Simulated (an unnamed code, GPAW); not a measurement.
**Accuracy in the optics of NaTaO2 (model structure)**

Aim: to see which settings the spectrum of NaTaO2 (model structure) depends on. The structure is a model built here, which may or may not match a known phase. It was built so: All Li replaced by Na and V replaced by Ta in the R-3m structure of LiVO2. The cell is first relaxed with the unnamed code.

Method: DFT, revPBE, plane-wave PAW (GPAW data sets), scalar-relativistic, RPA, optical limit, in GPAW 26.7.0.

### 1. The structure

Symmetry: R-3m, No. 166, trigonal system. The conventional cell has a = 3.177 Å, b = 3.177 Å, c = 16.544 Å, α = 90.00°, β = 90.00°, γ = 120.00°. Nearest to Ta lie 6 O at 2.22 Å. Nearest to Na lie 6 O at 2.38 Å. O has 3 Ta at 2.22 Å and 3 Na at 2.38 Å nearest. All Li replaced by Na and V replaced by Ta in the R-3m structure of LiVO2. Farther neighbours and most contacts between anions are not listed.

As a file:

```cif
data_structure
_symmetry_space_group_name_H-M 'P 1'
_symmetry_Int_Tables_number 1
_cell_length_a 5.8118
_cell_length_b 5.8118
_cell_length_c 5.8118
_cell_angle_alpha 31.728
_cell_angle_beta 31.728
_cell_angle_gamma 31.728
_cell_volume 48.22
loop_
_atom_site_label
_atom_site_type_symbol
_atom_site_fract_x
_atom_site_fract_y
_atom_site_fract_z
_atom_site_occupancy
Ta1 Ta 0.50000 0.50000 0.50000 1
Na2 Na 0.00000 0.00000 0.00000 1
O3 O 0.75820 0.75820 0.75820 1
O4 O 0.24180 0.24180 0.24180 1
```

### 2. Relaxation

Spectra hang on bond lengths, so the cell is first brought to its minimum.

This step: DFT, revPBE, plane-wave PAW, default files, scalar-relativistic, relaxation (unnamed code).

input.yaml

```yaml
crystal:
  lattice:
    - [1.5886819, 0.91722592, 5.51468725]
    - [-1.5886819, 0.91722592, 5.51468725]
    - [0.0, -1.83445185, 5.51468725]
  atoms:
    - { symbol: Ta, position: [0.5, 0.5, 0.5] }
    - { symbol: Na, position: [0.0, 0.0, 0.0] }
    - { symbol: O, position: [0.7582, 0.7582, 0.7582] }
    - { symbol: O, position: [0.2418, 0.2418, 0.2418] }
kpoints:
  mp_grid: { grid: [8, 8, 8] }
scf:
  occupations: { method: fermi_dirac, width: 0.05 }
hamiltonian:
  xc: revpbe
output:
  forces: true
  stress: true
relax:
  f_tol: 0.02
  max_steps: 50
  cell: {}
```

Command:

```bash
$ dft run input.yaml --threads 1 --pin off --max-ram 4096MiB --backend cpu --events-out ev --progress --plain --runs-dir out
```

Numbers of over 12 decimals in the logs are rounded to 6 here.

The program printed:

```text
[...]
cell:  # Å, volume = 45.7129 Å³
    - [1.476068, 0.852208, 6.056691]
    - [-1.476068, 0.852208, 6.056691]
    - [0, -1.704416, 6.056691]
  atoms:
    - { symbol: Ta, position: [0.5, 0.5, 0.5] }
    - { symbol: Na, position: [-1.0485475098788841e-19, -1.0485475098788832e-19, -1.0485475114244099e-19] }
    - { symbol: O, position: [0.756892, 0.756892, 0.756892] }
    - { symbol: O, position: [0.243108, 0.243108, 0.243108] }
[key lines of the parts left out:]
SCF converged after 6 iterations
Free energy (F): -12569.693567 eV
Fermi energy:    13.339264 eV
P = ⅓ Tr σ = 0.0120 GPa (0.120 kbar)
```

It took 28 s on 1 thread of Arm Neoverse V2, shared host; peak memory 0.36 GiB.

Step by step:

```tsv
step	energy less that of the first step (eV)	largest force component (eV/Å)	pressure (GPa)	volume (Å³)
1	0.0000	0.1586	-6.81	48.22
2	-0.3249	0.4165	-0.52	46.25
3	-0.4120	0.3915	0.94	44.94
4	-0.4244	0.0731	-0.01	45.64
5	-0.4269	0.0147	-0.03	45.58
6	-0.4269	0.0004	0.01	45.59
7*	-0.4375	0.0012	0.24	45.59
8	-0.4383	0.0001	0.04	45.70
9	-0.4382	0.0001	0.00	45.71
10*	-0.4386	0.0003	0.01	45.71
```

Relaxation steps marked * repeat the geometry before them on a plane-wave basis chosen anew for their cell, so energy and pressure can jump there.

The run keeps the 12 symmetry operations that it works with, so distortions that break them were not tested.

```tsv
conventional cell, symmetrised	before	after	change
a (Å)	3.177	2.952	-7.1 %
b (Å)	3.177	2.952	-7.1 %
c (Å)	16.544	18.170	+9.8 %
volume (Å³/atom)	12.05	11.43	-5.2 %
```

The atoms that moved most (Å, as changes of fractional coordinates times the final cell):

```tsv
atom	dx	dy	dz	length
O4	0.000	0.000	0.024	0.024
O3	0.000	0.000	-0.024	0.024
```

Final coordinates:

```xyz
4
Lattice="1.4761 0.8522 6.0567 -1.4761 0.8522 6.0567 0.0000 -1.7044 6.0567" Properties=species:S:1:pos:R:3 pbc="T T T"
Ta    0.0000    0.0000    9.0850
Na    0.0000    0.0000    0.0000
O     0.0000    0.0000   13.7528
O     0.0000    0.0000    4.4173
```

The relaxation ends with a largest force component of 3.0e-4 eV/Å and a pressure of 0.01 GPa.

### 3. Ground state

First the ground state: is it a metal or has it a gap?

This step: DFT, revPBE, plane-wave PAW (GPAW data sets), scalar-relativistic, ground state (GPAW 26.7.0).

gs.py

```python
from ase import Atoms
from ase.dft.bandgap import bandgap
from gpaw import GPAW, PW, FermiDirac

atoms = Atoms(['Ta', 'Na', 'O', 'O'],
              cell=[[1.47606788, 0.85220818, 6.05669110],
                    [-1.47606788, 0.85220818, 6.05669110],
                    [0.00000000, -1.70441637, 6.05669110]],
              scaled_positions=[[0.50000000, 0.50000000, 0.50000000],
                                [1.00000000, 1.00000000, 1.00000000],
                                [0.75689209, 0.75689209, 0.75689209],
                                [0.24310791, 0.24310791, 0.24310791]],
              pbc=[True, True, True])
atoms.calc = GPAW(mode=PW(450), xc='revPBE', kpts={'size': (9, 9, 9), 'gamma': True},
                  occupations=FermiDirac(0.05), maxiter=150, txt='gs.txt')
print('energy (eV)', atoms.get_potential_energy())
print('Fermi level (eV)', atoms.calc.get_fermi_level())
print('valence electrons', atoms.calc.get_number_of_electrons())
print('gap (eV)', bandgap(atoms.calc, output=None)[0])
print('direct gap (eV)', bandgap(atoms.calc, direct=True, output=None)[0])
atoms.calc.write('gs.gpw')
```

Command:

```bash
$ OMP_NUM_THREADS=1 python gs.py
```

The program printed:

```text
__  _  _
 | _ |_)|_||  |
 |__||  | ||/\| - 26.7.0

Versions:
  Python: 3.12.14
  ASE:    3.29.0
  Numpy:  2.5.5
  Scipy:  1.18.1
  Libxc:  7.0.0

Input parameters:
  mode=PW(ecut=450.000000),
  kpts=MonkhorstPack(size=(9, 9, 9), gamma=True),
  maxiter=150,
  occupations=Occupations(name='fermi-dirac', width=0.05, fixmagmom=False),
  xc=XC(name='revPBE')

Diagonalizing LCAO Hamiltonian
Converting LCAO to pw mode

[...]
| band index |      eig [eV] | occ [0-2] |
|          0 |       -60.030 |     2.000 |
|        ... |               |           |
|          8 |       -10.547 |     2.000 |
|          9 |         0.615 |     2.000 |
[...]
|         22 |        15.215 |     0.000 |
|         23 |        21.247 |     0.000 |

No gap
No difference between direct/indirect transitions

--- standard output ---
energy (eV) -26.369537
Fermi level (eV) 8.883588
valence electrons 32.0
gap (eV) 0.0
direct gap (eV) 0.0
[key lines of the parts left out:]
Converged in 10 steps
Free energy:     -26.373447
dipole moment: (0.000000, -3.157052, -5.609363)  # |e|*Ang
```

Read-outs, printed or worked out from the files:

```
energy       : -26.37 eV
Fermi energy : 8.884 eV
electrons    : 32
```

There are states at the Fermi level within the smearing, so the occupations stay smeared and the carriers get a Drude term.

### 4. Bands for the response

At the fixed density, many empty bands are solved on the mesh of the response, since the spectrum sums over them.

This step: DFT, revPBE, plane-wave PAW (GPAW data sets), scalar-relativistic, bands at fixed density (GPAW 26.7.0).

nscf.py

```python
from ase.dft.bandgap import bandgap
from gpaw import GPAW, FermiDirac

calc = GPAW('gs.gpw').fixed_density(kpts={'size': (12, 12, 12), 'gamma': True}, nbands=46, convergence={'bands': 40},
                                    occupations=FermiDirac(0.05), txt='nscf.txt')
print('gap (eV)', bandgap(calc, output=None)[0])
print('direct gap (eV)', bandgap(calc, direct=True, output=None)[0])
calc.write('full.gpw', mode='all')
```

Command:

```bash
$ OMP_NUM_THREADS=1 python nscf.py
```

The program printed:

```text
Diagonalizing LCAO Hamiltonian
Converting LCAO to pw mode
convergence criteria:
- Maximum integral of absolute [eigenst]ate change: 4e-08 eV^2 / valence electron
maximum number of iterations: 150

SCF iterations
|iter     |      energy | eigst |  dens |
|iter:   1||             | +3.07 |       |
|iter:   2||             | +1.78 |       |
|iter:   3||             | +0.77 |       |
[...]
|iter:  10||             | -6.35 |       |
|iter:  11||             | -7.16 |       |
|iter:  12||             | -7.79c|       |
SCF steps: 12
  __  _  _
 | _ |_)|_||  |
 |__||  | ||/\| - 26.7.0

Versions:
  Python: 3.12.14
  ASE:    3.29.0
  Numpy:  2.5.5
  Scipy:  1.18.1
  Libxc:  7.0.0

Input parameters:
  mode=PW(ecut=450.000000),
  convergence={'bands': 40},
  gpts=array([32, 32, 32]),
  kpts=MonkhorstPack(size=(12, 12, 12), gamma=True),
  maxiter=150,
  nbands=46,
  occupations=Occupations(name='fermi-dirac', width=0.05, fixmagmom=False),
  parallel={},
  xc=XC(name='revPBE')

--- standard output ---
gap (eV) 0.0
direct gap (eV) 0.0
```

### 5. Dielectric function, RPA

Local fields let the induced charge screen the field inside the cell, which as a rule lowers ε, most along directions where the density is uneven.

This step: DFT, revPBE, plane-wave PAW (GPAW data sets), scalar-relativistic, RPA, optical limit (GPAW 26.7.0).

df.py

```python
from gpaw.response.df import DielectricFunction

df = DielectricFunction('full.gpw', frequencies={'type': 'nonlinear', 'domega0': 0.03, 'omega2': 8},
                        ecut=30,
                        eta=0.1,
                        nbands=40,
                        rate=0.2,
                        txt='df.txt')
for direction in ['x', 'z']:
    df.get_dielectric_function(xc='RPA', direction=direction, filename=f'df_{direction}.csv')
```

Command:

```bash
$ OMP_NUM_THREADS=1 python df.py
```

The program printed:

```text
Using integrator: PointIntegrator
NonLinearFrequencyDescriptor(from 0.000 to 100.485 eV, 541 points)
Nonperiodic BCs:  [False False False]
Using integrator: PointIntegrator
NonLinearFrequencyDescriptor(from 0.000 to 100.485 eV, 541 points)
Nonperiodic BCs:  [False False False]
Using integrator: PointIntegrator

Calculating chi0 body with:
    Ground state adapter containing:
    Number of spins: 1
    Number of kpoints: 1728
    Number of irreducible kpoints: 476
    Number of completely occupied states: 15
    Number of partially occupied states: 18

[...]
Integral kind: spectral function wings

Calculating drude chi0 with:
    Number of frequency points:541
    Plasma frequency decay rate: 0.2 eV

    Ground state adapter containing:
    Number of spins: 1
    Number of kpoints: 1728
    Number of irreducible kpoints: 476
    Number of completely occupied states: 15
    Number of partially occupied states: 18

Symmetries of q_c:
    Direct symmetries (Uq -> q): 4
    Indirect symmetries (TUq -> q): 0
In total 4 allowed symmetries.

476 groups of equivalent kpoints. 72.453704% reduction.

Integral kind: intraband
Plasma frequency:
[[6.46+0.j   0.  -0.j   0.  -0.j  ]
 [0.  -0.j   6.46-0.j   0.  +0.02j]
 [0.  -0.j   0.  +0.02j 0.73-0.j  ]]
```

This step gave:

| Quantity | Value |
| --- | --- |
| centre of weight of the strongest loss peak in the window | 23.81 eV |

The Im ε has structure finer than the step of the table below, so its rows give means over 0.5 eV, whole bins alone (the curve runs from 0.619 to 29.9 eV). Peaks (eV: height): E ∥ x 4.07: 2.61, 6.39: 3.74, 8.27: 5.90, 8.58: 5.89, 9.15: 5.85, 9.68: 6.13, 16.34: 1.85; E ∥ z 3.02: 1.52, 7.85: 1.64, 10.17: 3.81, 12.26: 3.28, 13.51: 2.63, 17.94: 1.67, 22.72: 1.38.

Sum at mesh points, not converged in k. Table of Im ε by photon energy; means over each step:

```tsv
photon energy (eV)	E ∥ x	E ∥ z
1.0	34.2	1.43
1.5	10.3	0.425
2.0	3.49	0.228
2.5	2.29	0.540
3.0	1.55	1.20
3.5	1.14	0.693
4.0	2.00	0.530
4.5	1.80	0.726
5.0	1.65	0.621
5.5	1.61	0.587
6.0	2.26	0.521
6.5	3.30	0.916
7.0	3.95	1.17
7.5	5.28	1.29
8.0	5.55	1.39
8.5	5.59	1.70
9.0	5.43	2.31
9.5	5.47	2.84
10.0	3.87	3.62
10.5	2.26	3.62
11.0	1.44	3.15
11.5	1.27	2.72
12.0	1.11	2.92
12.5	1.00	2.78
13.0	1.21	2.28
13.5	1.36	2.43
14.0	1.52	2.18
14.5	1.23	1.77
15.0	1.13	1.32
15.5	1.31	1.12
16.0	1.45	1.34
16.5	1.77	1.55
17.0	1.48	1.57
17.5	1.30	1.44
18.0	1.26	1.53
18.5	1.14	1.23
19.0	0.974	1.04
19.5	0.818	0.860
20.0	0.741	0.696
20.5	0.722	0.735
21.0	0.783	0.925
21.5	0.932	0.998
22.0	1.03	1.09
22.5	1.10	1.23
23.0	0.968	1.26
23.5	0.812	1.12
24.0	0.616	0.963
24.5	0.540	0.994
25.0	0.527	1.05
25.5	0.568	0.902
26.0	0.580	0.731
26.5	0.527	0.722
27.0	0.469	0.662
27.5	0.400	0.544
28.0	0.388	0.535
28.5	0.365	0.494
29.0	0.371	0.441
29.5	0.351	0.459
```

### 6. Carrier damping, 0.01 eV

The Drude term's damping is changed.

df.py: that of step 5 with these lines changed.

```diff
@@ -6,5 +6,5 @@
                         nbands=40,
-                        rate=0.2,
+                        rate=0.01,
                         txt='df.txt')
-for direction in ['x', 'z']:
+for direction in ['x']:
     df.get_dielectric_function(xc='RPA', direction=direction, filename=f'df_{direction}.csv')
```

Command:

```bash
$ OMP_NUM_THREADS=1 python df.py
```

The program printed:

```text
Using integrator: PointIntegrator
NonLinearFrequencyDescriptor(from 0.000 to 100.485 eV, 541 points)
Nonperiodic BCs:  [False False False]
Using integrator: PointIntegrator
NonLinearFrequencyDescriptor(from 0.000 to 100.485 eV, 541 points)
Nonperiodic BCs:  [False False False]
Using integrator: PointIntegrator

Calculating chi0 body with:
    Ground state adapter containing:
    Number of spins: 1
    Number of kpoints: 1728
    Number of irreducible kpoints: 476
    Number of completely occupied states: 15
    Number of partially occupied states: 18

[...]
Integral kind: spectral function wings

Calculating drude chi0 with:
    Number of frequency points:541
    Plasma frequency decay rate: 0.01 eV

    Ground state adapter containing:
    Number of spins: 1
    Number of kpoints: 1728
    Number of irreducible kpoints: 476
    Number of completely occupied states: 15
    Number of partially occupied states: 18

Symmetries of q_c:
    Direct symmetries (Uq -> q): 4
    Indirect symmetries (TUq -> q): 0
In total 4 allowed symmetries.

476 groups of equivalent kpoints. 72.453704% reduction.

Integral kind: intraband
Plasma frequency:
[[6.46+0.j   0.  -0.j   0.  -0.j  ]
 [0.  -0.j   6.46-0.j   0.  +0.02j]
 [0.  -0.j   0.  +0.02j 0.73-0.j  ]]
```

This step gave:

| Quantity | Value |
| --- | --- |
| centre of weight of the strongest loss peak in the window | 3.641 eV |

The Im ε has structure finer than the step of the table below, so its rows give means over 1 eV, whole bins alone (the curve runs from 0.619 to 29.9 eV). Peaks (eV: height): base run 4.1: 2.61, 6.4: 3.74, 8.3: 5.90, 8.6: 5.89, 9.2: 5.85, 9.7: 6.13, 16.3: 1.85; carrier damping, 0.01 eV 4.1: 2.37, 6.4: 3.68, 8.3: 5.87, 8.6: 5.87, 9.2: 5.83, 9.7: 6.11, 16.3: 1.85.

The runs together. Im ε against photon energy; means over each step:

```tsv
photon energy (eV)	base run	carrier damping, 0.01 eV
2	4.12	1.92
3	1.59	0.978
4	1.74	1.49
5	1.61	1.48
6	2.42	2.35
7	4.13	4.08
8	5.43	5.40
9	5.40	5.38
10	4.02	4.01
11	1.56	1.55
12	1.10	1.09
13	1.19	1.18
14	1.44	1.43
15	1.18	1.17
16	1.51	1.50
17	1.49	1.49
18	1.25	1.25
19	0.966	0.964
20	0.757	0.755
21	0.793	0.791
22	1.02	1.02
23	0.983	0.982
24	0.633	0.632
25	0.531	0.530
26	0.575	0.574
27	0.462	0.461
28	0.385	0.384
29	0.366	0.366
```

Another loss peak is now the strongest, at 3.64 eV against 23.8 eV before.

### 7. Broadening, 0.3 eV

The broadening is typed; it stands in for lifetimes and for the finite mesh, and it sets peak heights.

df.py: that of step 6 with these lines changed.

```diff
@@ -4,5 +4,5 @@
                         ecut=30,
-                        eta=0.1,
+                        eta=0.3,
                         nbands=40,
-                        rate=0.01,
+                        rate=0.2,
                         txt='df.txt')
```

Command:

```bash
$ OMP_NUM_THREADS=1 python df.py
```

The program printed:

```text
Using integrator: PointIntegrator
NonLinearFrequencyDescriptor(from 0.000 to 100.485 eV, 541 points)
Nonperiodic BCs:  [False False False]
Using integrator: PointIntegrator
NonLinearFrequencyDescriptor(from 0.000 to 100.485 eV, 541 points)
Nonperiodic BCs:  [False False False]
Using integrator: PointIntegrator

Calculating chi0 body with:
    Ground state adapter containing:
    Number of spins: 1
    Number of kpoints: 1728
    Number of irreducible kpoints: 476
    Number of completely occupied states: 15
    Number of partially occupied states: 18

[...]
Integral kind: spectral function wings

Calculating drude chi0 with:
    Number of frequency points:541
    Plasma frequency decay rate: 0.2 eV

    Ground state adapter containing:
    Number of spins: 1
    Number of kpoints: 1728
    Number of irreducible kpoints: 476
    Number of completely occupied states: 15
    Number of partially occupied states: 18

Symmetries of q_c:
    Direct symmetries (Uq -> q): 4
    Indirect symmetries (TUq -> q): 0
In total 4 allowed symmetries.

476 groups of equivalent kpoints. 72.453704% reduction.

Integral kind: intraband
Plasma frequency:
[[6.46+0.j   0.  -0.j   0.  -0.j  ]
 [0.  -0.j   6.46-0.j   0.  +0.02j]
 [0.  -0.j   0.  +0.02j 0.73-0.j  ]]
```

The Im ε has structure finer than the step of the table below, so its rows give means over 0.5 eV, whole bins alone (the curve runs from 0.619 to 29.9 eV). Peaks (eV: height): base run 4.07: 2.61, 6.39: 3.74, 8.27: 5.90, 8.58: 5.89, 9.15: 5.85, 9.68: 6.13, 16.34: 1.85; broadening, 0.3 eV 8.21: 5.25.

The runs together. The Im ε by photon energy; means over each step:

```tsv
photon energy (eV)	base run	broadening, 0.3 eV
1.0	34.2	37.7
1.5	10.3	12.3
2.0	3.49	4.99
2.5	2.29	2.85
3.0	1.55	1.96
3.5	1.14	1.60
4.0	2.00	1.91
4.5	1.80	1.89
5.0	1.65	1.78
5.5	1.61	1.89
6.0	2.26	2.43
6.5	3.30	3.17
7.0	3.95	3.91
7.5	5.28	4.81
8.0	5.55	5.13
8.5	5.59	5.20
9.0	5.43	5.07
9.5	5.47	4.87
10.0	3.87	3.74
10.5	2.26	2.44
11.0	1.44	1.71
11.5	1.27	1.40
12.0	1.11	1.23
12.5	1.00	1.16
13.0	1.21	1.25
13.5	1.36	1.36
14.0	1.52	1.43
14.5	1.23	1.28
15.0	1.13	1.21
15.5	1.31	1.31
16.0	1.45	1.45
16.5	1.77	1.60
17.0	1.48	1.45
17.5	1.30	1.30
18.0	1.26	1.23
18.5	1.14	1.12
19.0	0.974	0.983
19.5	0.818	0.858
20.0	0.741	0.789
20.5	0.722	0.770
21.0	0.783	0.815
21.5	0.932	0.915
22.0	1.03	0.987
22.5	1.10	1.02
23.0	0.968	0.935
23.5	0.812	0.799
24.0	0.616	0.651
24.5	0.540	0.576
25.0	0.527	0.553
25.5	0.568	0.568
26.0	0.580	0.568
26.5	0.527	0.526
27.0	0.469	0.473
27.5	0.400	0.424
28.0	0.388	0.401
28.5	0.365	0.383
29.0	0.371	0.378
29.5	0.351	0.367
```

(Continued in part 2 of 2.)

[Machine, clock and banner lines and Python warnings are left out of the logs.]

[Logs are printed without paths, hosts, clocks, repeated set-up lines and the standing remarks that a program may print on its own settings, such as how far it seeks lower states.]

[Hosts, paths, dates, database ids (printed as entryN), source tags and the programs' standing remarks are cut or masked in the printed files.]
